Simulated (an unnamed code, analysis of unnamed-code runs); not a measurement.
**A hop of Cu in LaOF (R-3m), charge +1**

The cell holds 37 atoms: 12 La, 12 O, 12 F and 1 Cu. Its edges and angles: a = 8.026 Å, b = 12.040 Å, c = 7.079 Å, α = 73.5°, β = 73.5°, γ = 60.0°. It derives from LaOF (space group R-3m). Nearest the centre at fractional (0.125, 0.750, 0.750): O15 at 1.22 Å, F17 at 1.61 Å, Cu37 at 2.04 Å, La8 at 2.11 Å, La32 at 2.11 Å, O34 at 3.16 Å, O10 at 3.16 Å, O9 at 3.17 Å. The cell carries charge +1.

```
method                                  : plane-wave PAW DFT, PBEsol; relaxation of all atoms of a defect supercell at fixed charge in a uniform background (and 3 further levels or steps)
program                                 : unnamed code
settings of one run                     : cutoff 420 eV, 1×1×1 k-mesh, hop length ideal 4.06866 Å
cost                                    : 5 runs, 16 min in all on 4 threads of Intel Xeon Platinum 8259CL at 2.50GHz (Skylake/Cascade Lake), shared host (the runs of this entry)
notes                                   : The cell carries charge +1 in a uniform background. One k-point samples the zone, so gaps and level spacings can miss the band edges. Limits: one k-point off the zone centre stands for the whole zone; periodic copies of the defect are only 7.1 Å apart; spin–orbit coupling, which can matter with heavy atoms, is left out.
barrier forward                         : 1.69 eV (in doubt, see below)
barrier backward                        : 1.94 eV
end less start                          : -0.24 eV
hop length                              : 3.95 Å
band iterations, as the log counts them : 12
saddle search from image 2              : 1.69 eV
```

The top of the band lies 1.69 eV above the start and 1.94 eV above the end. In at least one step between neighbouring images a covalent bond changes partner or an atom goes far. The images sample such a step coarsely, so the top may lie higher.

[Logs are printed without paths, hosts, clocks, repeated set-up lines and the standing remarks that a program may print on its own settings, such as how far it seeks lower states.]

[Hosts, paths, dates, database ids (printed as entryN), source tags and the programs' standing remarks are cut or masked in the printed files.]
